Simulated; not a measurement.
# Sharvin conductance of gold along the (111) normal and the resistance of a 1 nm point contact

When two pieces of gold touch over a spot much smaller than the electron mean free path, the contact has a resistance even if no electron scatters in it. Anyone who infers a contact's size from its resistance needs that ballistic value. Here it is estimated from the electron density alone, for current normal to (111). The first attempt below contains an error, which a count of channels exposes and which is then corrected.

| quantity | symbol | value | unit | origin |
| --- | --- | --- | --- | --- |
| valence (s and p) electrons in the cell | Z | 3 | – | from the groups of the elements |
| cell volume | V | 50.87 | Å³ | from the cell |
| cross-section of the cell normal to the current | A | 7.202 | Å² | computed [1] |
| radius of the contact | a | 1 | nm | chosen condition |
| largest error estimate of the full conductance (mostly its k mesh) | δ_G | 3.3 | % | computed [1] |

[1] Computed: unnamed code, plane-wave DFT, PBE, PAW files; ballistic transport by layer matching (Landauer), zero bias.

Constants: G_0 = 7.7481×10⁻⁵ S.

The cell holds three (111) layers of one atom each, so its cross-section A belongs to one surface atom. Each atom gives one s electron; the filled d shell is left out of the count.

## Current carried by one channel

Take a conductor of length L and a fixed transverse wavevector. A state with velocity v_z > 0 carries the current e v_z/L. A small voltage U fills right-moving states over an energy window eU that has no left-moving counterpart. The values of k_z are spaced by 2π/L, and dE = ħv_z dk_z, so the window holds, per spin,

L dk_z/2π = L eU/(h v_z)

states. Their current is

I = (e v_z/L) × L eU/(h v_z) = (e²/h) U.

The velocity cancels. Each open channel conducts e²/h per spin, provided that nothing reflects the electron.

## Counting the channels: first attempt

Periodic boundary conditions allow one transverse wavevector per area (2π)²/A. If the channels fill an area S in wavevector space, both spins together give

G/A = G₀ S/(2π)², with G₀ = 2e²/h.

The free-electron approximation makes the Fermi surface a sphere. Filling it with two spins per state gives

n = 2 × (4πk_F³/3)/(2π)³ = k_F³/3π².

The electron density and Fermi wavevector are

n = Z/V = 3/(50.87 Å³) = 0.05897 Å⁻³

k_F = (3π²n)^(1/3) = (3π² × 0.05897 Å⁻³)^(1/3) = 1.204 Å⁻¹.

The conducting states lie on the Fermi surface, so its area is taken for S:

S = 4πk_F², hence G/A = G₀k_F²/π

G/A = 7.7481×10⁻⁵ S × (1.204 Å⁻¹)²/π × 10²⁰ Å²/m² = 3.575×10¹⁵ S/m².

A circular opening of radius a = 1 nm would then have the resistance

R_S = 1/[(G/A)πa²] = 1/[3.575×10¹⁵ S/m² × π × (1×10⁻⁹ m)²] = 89.0 Ω.

## Too many channels per atom

Dividing the conductance of the area A by G₀ gives the number of channels per spin and surface atom. The value just found implies more than three. A (111) layer has only one distinct transverse wavevector per atom, so each would need over three right-moving states at the Fermi energy. Gold has a single, half-filled band there, with a nearly spherical Fermi surface, and a line along the current meets a sphere in at most one right-moving state. The distinct transverse wavevectors of (111) fill a regular hexagon of area (2π)²/A. The distance from its centre to its edges is slightly larger than k_F, so the sphere's periodic copies do not overlap when seen along the current. Each wavevector therefore has one right-moving state at most, not three.

The fault lies in S. Channels are labelled by transverse wavevector, so a patch of Fermi surface counts only by its shadow along the current, and only right-moving patches count. With θ measured from the current direction,

S_⊥ = ∫₀^(π/2) cos θ × 2πk_F² sin θ dθ = πk_F².

The full sphere is four times too large: a factor of two comes from including left-movers, and another from ignoring the tilt of the surface.

## Corrected values

The number of channels per spin and surface atom is now

M = A S_⊥/(2π)² = Ak_F²/4π = 7.202 Å² × (1.204 Å⁻¹)²/4π = 0.8308,

which is below one, as it must be for a sphere that fits inside the hexagon. This limit belongs to the (111) face, not to single bands in general: where the area per surface atom is larger, the copies of the sphere can overlap in this view, and M can exceed one. The conductance per area is

G/A = G₀k_F²/4π = 7.7481×10⁻⁵ S × (1.204 Å⁻¹)²/4π × 10²⁰ Å²/m² = 0.8938×10¹⁵ S/m²,

and the contact resistance is

R_S = 1/[0.8938×10¹⁵ S/m² × π × (1×10⁻⁹ m)²] = 356 Ω.

## Does scattering matter at this radius?

In the opposite, diffusive limit, the equipotentials on each side of the opening are half-spheroids with semi-axes √(a² + ξ²) and ξ. The resistance of one side is

∫₀^∞ ρ dξ/[2π(a² + ξ²)] = ρ/4a,

so both sides give Maxwell's ρ/2a. Wexler's interpolation, in its simplest form, adds this to R_S.

For free electrons, ρ = m/(ne²τ) and λ = ħk_Fτ/m. Therefore

ρλ = ħk_F/(ne²) = 3π²ħ/(e²k_F²) = 3/(4G/A)

ρλ = 0.75/(0.8938×10¹⁵ S/m²) = 8.39×10⁻¹⁶ Ω m².

The ratio of the Maxwell term to the Sharvin term follows as

(ρ/2a)/R_S = (3π/8)(a/λ).

In clean gold at room temperature λ is tens of nanometres, so scattering adds only a few per cent at a = 1 nm.

The wave nature of the electrons matters more. The Fermi wavelength 2π/k_F is roughly 0.5 nm, and the correction to the channel count is of the order of this length divided by a. The 356 Ω is therefore the value of the wide-contact formula, and a real contact of this radius may differ by tens of per cent. At a few atoms' width, the discrete channels must be counted individually.

## Comparison with the computed bands

The reference is a PBE band-structure calculation of the open channels in the perfect crystal. Starting structures of one or more of the runs came from the Crystallography Open Database. The comparison tests G/A, not the resistance of a real orifice.

| quantity | model | reference value | unit | model less reference |
| --- | --- | --- | --- | --- |
| ballistic conductance per area | 0.8938 | 0.843 (a) | 10¹⁵ S/m² | +0.051 (+6.0 %) |

(a) Full calculation, as in [1].

## What the small miss says about gold

The sphere gives 6.0 % too much conductance. The reference's largest error estimate is 3.3 %, so numerical error could account for part of the difference but, on that estimate, not all of it.

The shape of the Fermi surface supplies a cause with the right sign. Gold's surface is not a closed sphere: it joins its neighbours through narrow necks along the ⟨111⟩ directions. One neck lies along the current and leaves a hole in the middle of the shadow, where there is no channel. A hole with radius x k_F removes a fraction x² of the disc, so a neck about a quarter as wide as the sphere would explain the whole miss. Gold's necks are somewhat narrower: in the full calculation this hole accounts for roughly half of the miss. What remains is no larger than the reference's error estimate. The rim of the shadow may contribute, since the tilted necks push it outwards and it can be drawn in between them, but a net loss there cannot be told from numerical error.

The agreement therefore shows that the shadow of gold's Fermi surface on this face has nearly the same area as that of a one-electron sphere, though not quite the same shape. It does not show that the electrons move with the free-electron velocity, because velocity cancelled from each channel. Nor does it carry over unchanged to other faces: the sphere gives the same conductance for all of them, while the crystal's necks are then seen from another angle.

For gold contacts wide compared with the Fermi wavelength and narrow compared with the mean free path, the free-electron formula is a sound estimate along this direction. At 1 nm, the contact's small width limits its accuracy more than the spherical Fermi surface does.

Run time: 30 s on 4 threads of Arm Neoverse V2, shared host (SCF and transmission, PBE, Au, 3 atoms, k-mesh 16×16×6, cutoff 420 eV).
